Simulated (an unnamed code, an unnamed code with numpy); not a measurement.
# InP: gap against imposed strain, fitted and tested on a withheld row

The database entry behind the starting cell differs from later determinations by our own check (0.1 to 0.3 % short, probably kX units), so it need not match the best structure at ambient conditions.

System: InP, 1 In and 1 P in the cell. From the study “InP under biaxial strain, [001] free”.

Method: DFT r2SCAN, spin-orbit coupling, plane waves, PAW; PAW set soft_1 (unnamed code). Settings shared by all rows: cutoff 500 eV, 6×6×6 k-mesh. Under compression the gap changes by +16 meV for each per cent of compression (line through 5 points, worst residual 1 meV). Under tension the gap changes by -106 meV for each per cent of tension (line through 5 points, worst residual 3 meV). Semilocal functionals usually give gaps that are too small, and light masses that are too light along with them.

In-plane strain imposed, axis [001] free.

The table, with one value held back:

```tsv
imposed strain	gap (eV)
-0.02	1.0337
-0.015	1.0254
-0.01	1.0185
-0.005	1.0103
0	1.0008
0.005	0.9529
0.01	0.8995
0.015	0.8443
0.02	?
```

**Question.** Choose a law, fit it, and give the withheld gap (imposed strain = 0.02).

**Law.** Strain of this kind splits degenerate edges, and another branch bounds the gap on each side of zero, so two straight lines meet in a kink at x = 0, where x is the imposed strain. In symbols, E_g = c0 + c1 min(x, 0) + c2 max(x, 0), with gap in eV.

**Fit.** Least squares on 8 rows gives c0 = 1.00277, c1 = -1.537 and c2 = -10.455.

```tsv
imposed strain	computed	fit	computed − fit
-0.02	1.0337	1.03351	0.00019
-0.015	1.0254	1.02582	-0.00042
-0.01	1.0185	1.01814	0.00036
-0.005	1.0103	1.01045	-0.00015
0	1.0008	1.00277	-0.00197
0.005	0.9529	0.95049	0.00240
0.01	0.8995	0.89822	0.00128
0.015	0.8443	0.84594	-0.00164
```

The gap moves by 15.4 meV for each per cent of compression and by -105 meV for each per cent of tension.

**Prediction.** At imposed strain = 0.02 the law predicts 0.79367 eV. The computed value is 0.7894 eV, 0.00427 below the prediction (0.5 % of it). The row lies beyond the fitted rows, so this is an extrapolation. The miss is 3.2 times the rms residual of the fit, 0.00134.

Wall times in the study that this comes from, which may hold more runs than are used here (unnamed code, r2SCAN, spin-orbit, InP, 2 atoms, k-mesh 6×6×6, cutoff 500 eV), all on 4 threads of Arm Neoverse V2, shared host:

| run | dense mesh | runs | wall time |
| --- | --- | --- | --- |
| SCF | – | 14 | 3.3 to 5.4 s each |
| cell relaxation | – | 2 | 9.4 to 13 s each |
| SCF, dense-mesh levels and bands, from a saved state | 12×12×12 | 9 | 14 to 28 s each |
| SCF and states at listed k-points, from a saved state | – | 9 | 16 to 21 s each |

Each time is that of one step. Some steps read the files of earlier runs, which need not all be listed here.

[Launcher and loader lines and one remark on files are left out of these logs.]

[Logs are printed without paths, hosts, clocks, repeated set-up lines and the standing remarks that a program may print on its own settings, such as how far it seeks lower states.]

[Hosts, paths, dates, database ids (printed as entryN), source tags and the programs' standing remarks are cut or masked in the printed files.]
